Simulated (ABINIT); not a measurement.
# Quasiparticle gap of SnSe2 (P-3m1) in ABINIT, part 2 of 3

Aim: the G0W0 gap of SnSe2 (P-3m1) on PBE with spin-orbit coupling, step by step.

ABINIT 10.8.3; PBE and many-body steps on it, plane waves. Known limits of the many-body steps: not at the basis limit; screening head approximate; coarse k mesh.

So far. Step 2 (Ground state): The gap is indirect, with the least direct gap 0.28 eV higher.

## (3) Bands along the symmetry lines

Level of this step: DFT, PBE with spin-orbit coupling, plane waves, norm-conserving pseudopotentials (ABINIT).

The cheap functional maps the bands first; the places of the edges decide which points the dearer methods must see.

The input, run.abi:

```
acell 3*1.0 Angstrom
rprim 
  3.810999999987 0.000000000003 0.000000000000
  -1.905499999996 3.300422813810 0.000000000000
  0.000000000000 0.000000000000 6.136000000000
ntypat 2
znucl 50 34
natom 3
typat 1 2 2
xred 
  0.000000000000 0.000000000000 0.000000000000
  0.333333333333 0.666666666667 0.249000000000
  0.666666666667 0.333333333333 0.751000000000
pp_dirpath "pseudos"
pseudos "Sn.upf, Se.upf"
ecut 48
nspinor 2
iscf -2
irdden 1
kptopt 0
nkpt 39
kpt 
  0.00000000 0.00000000 0.00000000
  0.12500000 0.00000000 0.00000000
  0.25000000 0.00000000 0.00000000
  0.37500000 0.00000000 0.00000000
  0.50000000 0.00000000 0.00000000
  0.45833333 0.08333333 0.00000000
  0.41666666 0.16666666 0.00000000
  0.37500000 0.25000000 0.00000000
  0.33333333 0.33333333 0.00000000
  0.25000000 0.25000000 0.00000000
  0.16666666 0.16666666 0.00000000
  0.08333333 0.08333333 0.00000000
  0.00000000 0.00000000 0.00000000
  0.00000000 0.00000000 0.12500000
  0.00000000 0.00000000 0.25000000
  0.00000000 0.00000000 0.37500000
  0.00000000 0.00000000 0.50000000
  0.12500000 0.00000000 0.50000000
  0.25000000 0.00000000 0.50000000
  0.37500000 0.00000000 0.50000000
  0.50000000 0.00000000 0.50000000
  0.45833333 0.08333333 0.50000000
  0.41666666 0.16666666 0.50000000
  0.37500000 0.25000000 0.50000000
  0.33333333 0.33333333 0.50000000
  0.25000000 0.25000000 0.50000000
  0.16666666 0.16666666 0.50000000
  0.08333333 0.08333333 0.50000000
  0.00000000 0.00000000 0.50000000
  0.50000000 0.00000000 0.50000000
  0.50000000 0.00000000 0.37500000
  0.50000000 0.00000000 0.25000000
  0.50000000 0.00000000 0.12500000
  0.50000000 -0.00000000 0.00000000
  0.33333333 0.33333333 0.50000000
  0.33333333 0.33333333 0.37500000
  0.33333333 0.33333333 0.25000000
  0.33333333 0.33333333 0.12500000
  0.33333333 0.33333333 0.00000000
istwfk *1
nband 86
nbdbuf 6
tolwfr 1e-08
nstep 40
prtwf 0
prtvol 0
indata_prefix "in"
outdata_prefix "out"
tmpdata_prefix "tmp"
```

The run is started by

```console
$ OMP_NUM_THREADS=1 mpirun -n 8 abinit run.abi > log
```

Numbers of over 12 decimals in the logs are rounded to 6 here.

Log:

```text
.Version 10.8.3 of ABINIT. v10.8.2 released Aug 2026.

 Symmetries : space group P-3 m 1 (#164); Bravais hP (primitive hexag.)
[... echo of the input left out ...]
== DATASET  1 ==================================================================
-   mpi_nproc: 8, omp_nthreads: 1 (-1 if OMP is not activated)

--- !DatasetInfo
iteration_state: {dtset: 1, }
dimensions: {natom: 3, nkpt: 39, mband: 86, nsppol: 1, nspinor: 2, nspden: 1, mpw: 8310, }
cutoff_energies: {ecut:  48.0, pawecutdg:  -1.0, }
electrons: {nelect:   7.00000000E+01, charge:   0.00000000E+00, occopt:   1.00000000E+00, tsmear:   1.00000000E-02, }

 Real(R)+Recip(G) space primitive vectors, cartesian coordinates (Bohr,Bohr^-1):
 R(1)=  7.2017463  0.0000000  0.0000000  G(1)=  0.1388552  0.0801681  0.0000000
 R(2)= -3.6008731  6.2368952  0.0000000  G(2)=  0.0000000  0.1603362  0.0000000
 R(3)=  0.0000000  0.0000000 11.5953595  G(3)=  0.0000000  0.0000000  0.0862414
 Unit cell volume ucvol=  5.2082339E+02 bohr^3
 Angles (23,13,12)=  9.00000000E+01  9.00000000E+01  1.20000000E+02 degrees

 getcut: wavevector=  0.0000  0.0000  0.0000  ngfft=  48  48  75
         ecut(hartree)=     48.000   => boxcut(ratio)=   2.04626

--- Pseudopotential description ------------------------------------------------
- Sn Generated using ONCVPSP code by D. R. Hamann
- 50.00000  22.00000  180506                  znucl, zion, pspdat
12 -101130 2 -1 1668                          pspcod,pspxc,lmax,lloc,mmax
     nproj     2     4     3     0
     spin-orbit psp
        nprojso     4     4     0
  pspatm : epsatm=   27.32337284
         --- l  ekb(1:nproj) -->
             0   -0.678075    9.702687
             1    4.026533   -0.265618   -0.003545    0.000274
             2   -2.337209   -0.597339   -0.000037
  spin-orbit 1    0.545900   -0.136511    0.026545   -0.002101
  spin-orbit 2    0.062527    0.018109   -0.000638   -0.000024
 pspatm: atomic psp has been read  and splines computed

- Se Generated using ONCVPSP code by D. R. Hamann
- 34.00000  24.00000  180506                  znucl, zion, pspdat
12 -101130 2 -1 1214                          pspcod,pspxc,lmax,lloc,mmax
     nproj     2     2     2     0
     spin-orbit psp
        nprojso     4     3     0
  pspatm : epsatm=   25.40007005
         --- l  ekb(1:nproj) -->
             0   -2.824384    3.559754
             1   -7.178139   -2.429724
[...]
spin-orbit 1    0.229742    0.110085   -0.000668   -0.000080
  spin-orbit 2    0.019957    0.015212   -0.000061
 pspatm: atomic psp has been read  and splines computed

--------------------------------------------------------------------------------

================================================================================
 prteigrs : about to open file out_EIG
 Non-SCF case, kpt    1 (  0.00000  0.00000  0.00000), residuals and eigenvalues=
[...]
5.5158E-01  5.5169E-01
 Non-SCF case, kpt    3 (  0.25000  0.00000  0.00000), residuals and eigenvalues=
[...]
5.6283E-01  5.6301E-01
[...]
Non-SCF case, kpt   38 (  0.33333  0.33333  0.12500), residuals and eigenvalues=
[...]
6.2354E-01  6.2477E-01
 Non-SCF case, kpt   39 (  0.33333  0.33333  0.00000), residuals and eigenvalues=
[...]
6.2036E-01  6.2222E-01

--- !ResultsGS
iteration_state: {dtset: 1, }
comment   : Summary of ground state results
lattice_vectors:
- [  7.2017463,   0.0000000,   0.0000000, ]
- [ -3.6008731,   6.2368952,   0.0000000, ]
- [  0.0000000,   0.0000000,  11.5953595, ]
lattice_lengths: [   7.20175,    7.20175,   11.59536, ]
lattice_angles: [ 90.000,  90.000, 120.000, ] # degrees, (23, 13, 12)
lattice_volume:   5.2082339E+02
convergence: {deltae:  0.000E+00, res2:  0.000E+00, residm:  9.986E-09, diffor:  0.000E+00, }
etotal    :  -8.98008192E+02
entropy   :   0.00000000E+00
fermie    :   2.09413201E-01
cartesian_stress_tensor: null
pressure_GPa: null
xred      :
- [  0.0000E+00,   0.0000E+00,   0.0000E+00, Sn]
- [  3.3333E-01,   6.6667E-01,   2.4900E-01, Se]
- [  6.6667E-01,   3.3333E-01,   7.5100E-01, Se]
cartesian_forces: null
force_length_stats: {min: null, max: null, mean: null, }

 Integrated electronic density in atomic spheres:
 ------------------------------------------------
 Atom  Sphere_radius  Integrated_density
[...]
================================================================================

 ----iterations are completed or convergence reached----

 Mean square residual over all n,k,spin=   45.150E-10; max=  99.864E-10
 reduced coordinates (array xred) for    3 atoms
[...]
0.333333333333      0.666666666667      0.249000000000
       0.666666666667      0.333333333333      0.751000000000

 cartesian coordinates (angstrom) at end:
    1      0.000000     0.000000     0.000000
    2     -1.67e-12     2.200282     1.527864
    3      1.905500     1.100141     4.608136
 length scales=  1.889726125908  1.889726125908  1.889726125908 bohr
              =  1.000000000000  1.000000000000  1.000000000000 angstroms
 prteigrs : about to open file out_EIG
 Eigenvalues (hartree) for nkpt=  39  k points:
 kpt#   1, nband= 86, wtk=  1.00000, kpt=  0.0000  0.0000  0.0000 (reduced coord)
[...]
kpt#   2, nband= 86, wtk=  1.00000, kpt=  0.1250  0.0000  0.0000 (reduced coord)
[...]
kpt#   3, nband= 86, wtk=  1.00000, kpt=  0.2500  0.0000  0.0000 (reduced coord)
[...]
kpt#  38, nband= 86, wtk=  1.00000, kpt=  0.3333  0.3333  0.1250 (reduced coord)
[...]
0.52292    0.52292    0.52346    0.52346    0.62354    0.62477
 kpt#  39, nband= 86, wtk=  1.00000, kpt=  0.3333  0.3333  0.0000 (reduced coord)
[...]
0.08434    0.08434    0.15043    0.15043    0.15245    0.15245    0.26009    0.26009
   0.44798    0.44798    0.45529    0.45529    0.47278    0.47278    0.48155    0.48155
   0.51701    0.51701    0.51800    0.51800    0.62036    0.62222

== END DATASET(S) ==============================================================
================================================================================

 -outvars: echo values of variables after computation  --------
            nband          86
             nkpt          39
          spgroup         164
 [... the other variables as echoed above ...]

 Calculation completed.
```

It took 3 min on 8 MPI ranks of Intel Xeon 6975P-C (Granite Rapids), shared host; peak memory 1.7 GiB; 24 min of CPU time.

This step gave:

| Item | Value |
| --- | --- |
| gap | 0.7293 eV |
| k of the valence top | 0.125, 0, 0 |
| k of the conduction bottom | 0.5, 0, 0.375 |
| least direct gap | 1.056 eV |

The gap is 0.729 eV, −0.045 eV from the run before at this level.

The electronic bands at the labelled points (eV, zero at the top of the highest filled band):

```
    point  band 67  band 68  band 69  band 70  band 71  band 72  band 73  band 74
        Γ    -0.33    -0.33    -0.02    -0.02     1.04     1.04     2.85     2.85
  halfway    -0.37    -0.37    -0.12    -0.12     1.94     1.94     3.87     3.87
        M    -1.29    -1.29    -0.37    -0.37     1.10     1.10     3.72     3.72
  halfway    -1.41    -1.41    -1.23    -1.23     1.49     1.49     5.14     5.14
        K    -1.62    -1.62    -1.57    -1.57     1.36     1.36     6.47     6.47
  halfway    -1.33    -1.33    -0.21    -0.21     2.15     2.15     4.83     4.83
        Γ    -0.33    -0.33    -0.02    -0.02     1.04     1.04     2.85     2.85
  halfway    -0.52    -0.52    -0.25    -0.25     1.89     1.89     2.85     2.85
        A    -0.45    -0.45    -0.18    -0.18     2.39     2.39     2.81     2.81
  halfway    -1.48    -1.48    -0.48    -0.48     1.65     1.65     4.42     4.42
        L    -0.99    -0.99    -0.70    -0.70     0.81     0.81     4.19     4.19
  halfway    -0.70    -0.70    -0.47    -0.47     1.72     1.72     4.61     4.61
        H    -0.49    -0.49    -0.40    -0.40     2.48     2.48     4.58     4.58
  halfway    -1.02    -1.02    -0.84    -0.84     2.18     2.18     4.47     4.47
        A    -0.45    -0.45    -0.18    -0.18     2.39     2.39     2.81     2.81
jump to L    -0.99    -0.99    -0.70    -0.70     0.81     0.81     4.19     4.19
  halfway    -0.93    -0.93    -0.53    -0.53     0.76     0.76     3.93     3.93
        M    -1.29    -1.29    -0.37    -0.37     1.10     1.10     3.72     3.72
jump to H    -0.49    -0.49    -0.40    -0.40     2.48     2.48     4.58     4.58
  halfway    -1.05    -1.05    -0.99    -0.99     1.88     1.88     5.45     5.45
        K    -1.62    -1.62    -1.57    -1.57     1.36     1.36     6.47     6.47
```

## (4) Empty states on the mesh, 3×3×2 mesh, 228 bands

The sums over transitions need many empty states on a uniform mesh; this step solves for them.

The input, run.abi:

```
acell 3*1.0 Angstrom
rprim 
  3.810999999987 0.000000000003 0.000000000000
  -1.905499999996 3.300422813810 0.000000000000
  0.000000000000 0.000000000000 6.136000000000
ntypat 2
znucl 50 34
natom 3
typat 1 2 2
xred 
  0.000000000000 0.000000000000 0.000000000000
  0.333333333333 0.666666666667 0.249000000000
  0.666666666667 0.333333333333 0.751000000000
pp_dirpath "pseudos"
pseudos "Sn.upf, Se.upf"
ecut 48
nspinor 2
ngkpt 3 3 2
nshiftk 1
shiftk 0 0 0
kptopt 1
chksymbreak 0
iscf -2
irdden 1
istwfk *1
nband 228
nbdbuf 20
tolwfr 1e-09
nstep 60
prtvol 0
indata_prefix "in"
outdata_prefix "out"
tmpdata_prefix "tmp"
```

Log:

```text
.Version 10.8.3 of ABINIT. v10.8.2 released Aug 2026.

 Symmetries : space group P-3 m 1 (#164); Bravais hP (primitive hexag.)
[... echo of the input left out ...]
== DATASET  1 ==================================================================
-   mpi_nproc: 8, omp_nthreads: 1 (-1 if OMP is not activated)
-    --> not optimal distribution: autoparal keyword recommended in input file <--

--- !DatasetInfo
iteration_state: {dtset: 1, }
dimensions: {natom: 3, nkpt: 6, mband: 228, nsppol: 1, nspinor: 2, nspden: 1, mpw: 8305, }
cutoff_energies: {ecut:  48.0, pawecutdg:  -1.0, }
electrons: {nelect:   7.00000000E+01, charge:   0.00000000E+00, occopt:   1.00000000E+00, tsmear:   1.00000000E-02, }

 Real(R)+Recip(G) space primitive vectors, cartesian coordinates (Bohr,Bohr^-1):
 R(1)=  7.2017463  0.0000000  0.0000000  G(1)=  0.1388552  0.0801681  0.0000000
 R(2)= -3.6008731  6.2368952  0.0000000  G(2)=  0.0000000  0.1603362  0.0000000
 R(3)=  0.0000000  0.0000000 11.5953595  G(3)=  0.0000000  0.0000000  0.0862414
 Unit cell volume ucvol=  5.2082339E+02 bohr^3
 Angles (23,13,12)=  9.00000000E+01  9.00000000E+01  1.20000000E+02 degrees

 getcut: wavevector=  0.0000  0.0000  0.0000  ngfft=  48  48  75
         ecut(hartree)=     48.000   => boxcut(ratio)=   2.04626

--- Pseudopotential description ------------------------------------------------
- Sn Generated using ONCVPSP code by D. R. Hamann
- 50.00000  22.00000  180506                  znucl, zion, pspdat
12 -101130 2 -1 1668                          pspcod,pspxc,lmax,lloc,mmax
     nproj     2     4     3     0
     spin-orbit psp
        nprojso     4     4     0
  pspatm : epsatm=   27.32337284
         --- l  ekb(1:nproj) -->
             0   -0.678075    9.702687
             1    4.026533   -0.265618   -0.003545    0.000274
             2   -2.337209   -0.597339   -0.000037
  spin-orbit 1    0.545900   -0.136511    0.026545   -0.002101
  spin-orbit 2    0.062527    0.018109   -0.000638   -0.000024
 pspatm: atomic psp has been read  and splines computed

- Se Generated using ONCVPSP code by D. R. Hamann
- 34.00000  24.00000  180506                  znucl, zion, pspdat
12 -101130 2 -1 1214                          pspcod,pspxc,lmax,lloc,mmax
     nproj     2     2     2     0
     spin-orbit psp
        nprojso     4     3     0
  pspatm : epsatm=   25.40007005
         --- l  ekb(1:nproj) -->
             0   -2.824384    3.559754
             1   -7.178139   -2.429724
[...]
spin-orbit 1    0.229742    0.110085   -0.000668   -0.000080
  spin-orbit 2    0.019957    0.015212   -0.000061
 pspatm: atomic psp has been read  and splines computed

--------------------------------------------------------------------------------

================================================================================
 prteigrs : about to open file out_EIG
 Non-SCF case, kpt    1 (  0.00000  0.00000  0.00000), residuals and eigenvalues=
  4.04E-10  5.87E-10  3.34E-10  6.00E-10  1.87E-10  2.77E-10  2.56E-10  3.62E-10
  2.21E-10  3.89E-10  2.21E-10  3.58E-10  2.05E-10  3.30E-10  2.51E-10  4.15E-10
  3.10E-10  4.72E-10  2.21E-10  6.85E-10  2.04E-10  2.56E-10  3.68E-10  8.90E-10
[...]
4.44E-05  1.38E-04  3.00E-04  5.30E-04
 -7.4024E+00 -7.4024E+00 -7.4024E+00 -7.4024E+00 -5.3250E+00 -5.3250E+00
 -5.3250E+00 -5.3250E+00 -5.1098E+00 -5.1098E+00 -5.1098E+00 -5.1098E+00
 -5.1086E+00 -5.1086E+00 -5.1086E+00 -5.1086E+00 -4.5392E+00 -4.5392E+00
[...]
1.9711E+00  1.9711E+00  1.9720E+00  1.9720E+00  1.9771E+00  1.9771E+00
  1.9858E+00  1.9858E+00  2.0776E+00  2.0783E+00  2.0802E+00  2.0824E+00
 prteigrs : prtvol=0 or 1, do not print more k-points.

--- !ResultsGS
iteration_state: {dtset: 1, }
comment   : Summary of ground state results
lattice_vectors:
- [  7.2017463,   0.0000000,   0.0000000, ]
- [ -3.6008731,   6.2368952,   0.0000000, ]
- [  0.0000000,   0.0000000,  11.5953595, ]
lattice_lengths: [   7.20175,    7.20175,   11.59536, ]
lattice_angles: [ 90.000,  90.000, 120.000, ] # degrees, (23, 13, 12)
lattice_volume:   5.2082339E+02
convergence: {deltae:  0.000E+00, res2:  0.000E+00, residm:  9.966E-10, diffor:  0.000E+00, }
etotal    :  -8.98008192E+02
entropy   :   0.00000000E+00
fermie    :   2.09413201E-01
cartesian_stress_tensor: null
pressure_GPa: null
xred      :
- [  0.0000E+00,   0.0000E+00,   0.0000E+00, Sn]
- [  3.3333E-01,   6.6667E-01,   2.4900E-01, Se]
- [  6.6667E-01,   3.3333E-01,   7.5100E-01, Se]
cartesian_forces: null
force_length_stats: {min: null, max: null, mean: null, }

 Integrated electronic density in atomic spheres:
 ------------------------------------------------
 Atom  Sphere_radius  Integrated_density
[...]
================================================================================

 ----iterations are completed or convergence reached----

 Mean square residual over all n,k,spin=   40.994E-11; max=  99.663E-11
 reduced coordinates (array xred) for    3 atoms
[...]
0.333333333333      0.666666666667      0.249000000000
       0.666666666667      0.333333333333      0.751000000000

 cartesian coordinates (angstrom) at end:
    1      0.000000     0.000000     0.000000
    2     -1.67e-12     2.200282     1.527864
    3      1.905500     1.100141     4.608136
 length scales=  1.889726125908  1.889726125908  1.889726125908 bohr
              =  1.000000000000  1.000000000000  1.000000000000 angstroms
 prteigrs : about to open file out_EIG
 Eigenvalues (hartree) for nkpt=   6  k points:
 kpt#   1, nband=228, wtk=  0.05556, kpt=  0.0000  0.0000  0.0000 (reduced coord)
[...]
1.92517    1.92517    1.92558    1.92558    1.95357    1.95357    1.97000    1.97000
   1.97107    1.97107    1.97199    1.97199    1.97709    1.97709    1.98581    1.98581
   2.07759    2.07829    2.08018    2.08239
 prteigrs : prtvol=0 or 1, do not print more k-points.

== END DATASET(S) ==============================================================
================================================================================

 -outvars: echo values of variables after computation  --------
            nband         228
             nkpt           6
          spgroup         164
 [... the other variables as echoed above ...]

 Calculation completed.
```

Elapsed: 3 min, on 8 MPI ranks; peak memory 1.1 GiB.

This step gave:

* gap: 1.056 eV
* k of the valence top: 0, 0, 0
* k of the conduction bottom: 0, 0, 0
* least direct gap: 1.056 eV
* k points computed: 6
* lowest point of the top converged band, above the valence top: 46.14 eV

On this mesh the gap is 1.056 eV. The earlier step found 0.774 eV, so this mesh misses an edge.

## (5) Screening, 3×3×2 mesh, 208 bands, screening to 119.7 eV

The RPA dielectric matrix is built and inverted for each q.

This step: RPA screening on PBE with spin-orbit coupling, plane waves, norm-conserving pseudopotentials.

run.abi: that of step 4 with these lines changed.

```diff
@@ -22,10 +22,11 @@
 chksymbreak 0
-iscf -2
-irdden 1
 istwfk *1
-nband 228
-nbdbuf 20
-tolwfr 1e-09
-nstep 60
-prtvol 0
+occopt 1
+irdwfk 1
+optdriver 3
+nband 208
+ecuteps 4.4
+inclvkb 0
+awtr 1
+symchi 1
 indata_prefix "in"
```

Log:

```text
.Version 10.8.3 of ABINIT. v10.8.2 released Aug 2026.

 Symmetries : space group P-3 m 1 (#164); Bravais hP (primitive hexag.)
[... echo of the input left out ...]
== DATASET  1 ==================================================================
-   mpi_nproc: 8, omp_nthreads: 1 (-1 if OMP is not activated)

--- !DatasetInfo
iteration_state: {dtset: 1, }
dimensions: {natom: 3, nkpt: 6, mband: 208, nsppol: 1, nspinor: 2, nspden: 1, mpw: 8305, }
cutoff_energies: {ecut:  48.0, pawecutdg:  -1.0, }
electrons: {nelect:   7.00000000E+01, charge:   0.00000000E+00, occopt:   1.00000000E+00, tsmear:   1.00000000E-02, }

 SCREENING: Calculation of the susceptibility and dielectric matrices

 Based on a program developped by R.W. Godby, V. Olevano, G. Onida, and L. Reining.
 Incorporated in ABINIT by V. Olevano, G.-M. Rignanese, and M. Torrent.
.Using double precision arithmetic ; gwpc =  8

[... cell and pseudopotentials left out ...]
--------------------------------------------------------------------------------

 ==== K-mesh for the wavefunctions ====
 Number of points in the irreducible wedge :     6
[... list of points left out ...]
 Together with 12 symmetry operations and time-reversal symmetry
 yields    18 points in the full Brillouin Zone.

 ==== Q-mesh for the screening function ====
 Number of points in the irreducible wedge :     6
[... list of points left out ...]
 Together with 12 symmetry operations and time-reversal symmetry
 yields    18 points in the full Brillouin Zone.

 setmesh: FFT mesh size selected  =    25x   25x   48
          total number of points  =        30000

 vcoul_init : cutoff-mode = AUXILIARY_FUNCTION
 q-points for optical limit:   1
     1)      0.000010    0.000020    0.000030

- screening: taking advantage of time-reversal symmetry
- Maximum band index for partially occupied states nbvw = 70
- Remaining bands to be divided among processors   nbcw = 138
- Number of bands treated by each node ~17

 Number of electrons calculated from density =   70.0000; Expected =   70.0000
 average of density, n =  0.134403
 r_s =    1.2111
 omega_plasma =   35.3638 [eV]

 calculating chi0 at frequencies [eV] :
  1    0.000000E+00    0.000000E+00
  2    0.000000E+00    3.536384E+01

--------------------------------------------------------------------------------
  q-point number  1        q = ( 0.000000, 0.000000, 0.000000) [r.l.u.]
--------------------------------------------------------------------------------
[... chi0 elements left out ...]
 For q-point:  0.000010 0.000020 0.000030
  dielectric constant =  23.5819
  dielectric constant without local fields =  26.9560

  Average fulfillment of the sum rule on Im[epsilon] for q-point    1 :     30.61  [%]
[... wings left out ...]
  q-point number  2        q = ( 0.333333, 0.000000, 0.000000) [r.l.u.]
--------------------------------------------------------------------------------
[... chi0 elements left out ...]
  Average fulfillment of the sum rule on Im[epsilon] for q-point    2 :     33.47  [%]

 [... 4 further q-points ...]
```

It took 86 s on 8 MPI ranks; peak memory 5.5 GiB; 11 min of CPU time.

This step gave:

```
ε∞ with local fields, on this mesh, along the program's q direction : 23.58
the same without local fields                                       : 26.96
plasma frequency                                                    : 35.36 eV
plane waves in the screening matrix                                 : 245
```

Local fields lower ε∞ by 13 %. On a Γ-centred mesh this coarse the value itself is usually too large, while a short band sum pulls it down.

(Continued in part 3 of 3.)

[Paths, hosts, dates, memory and timing lines, banners, echoed tables and standing remarks are left out of the program output.]

[Logs are printed without paths, hosts, clocks, repeated set-up lines and the standing remarks that a program may print on its own settings, such as how far it seeks lower states.]

[Runs of the session that timed out or met a known fault of the program may be left out.]

[Hosts, paths, dates, database ids (printed as entryN), source tags and the programs' standing remarks are cut or masked in the printed files.]

[G0W0 gaps are taken among the corrected bands and points alone; a level outside them can change the order at an edge.]

[Where the unnamed code stands beside ABINIT at settings called matched, ABINIT's density can come from a denser mesh and the files from another edition; pairs whose starting gaps differed by over 0.03 eV were left out, so agreement reads better than it is.]
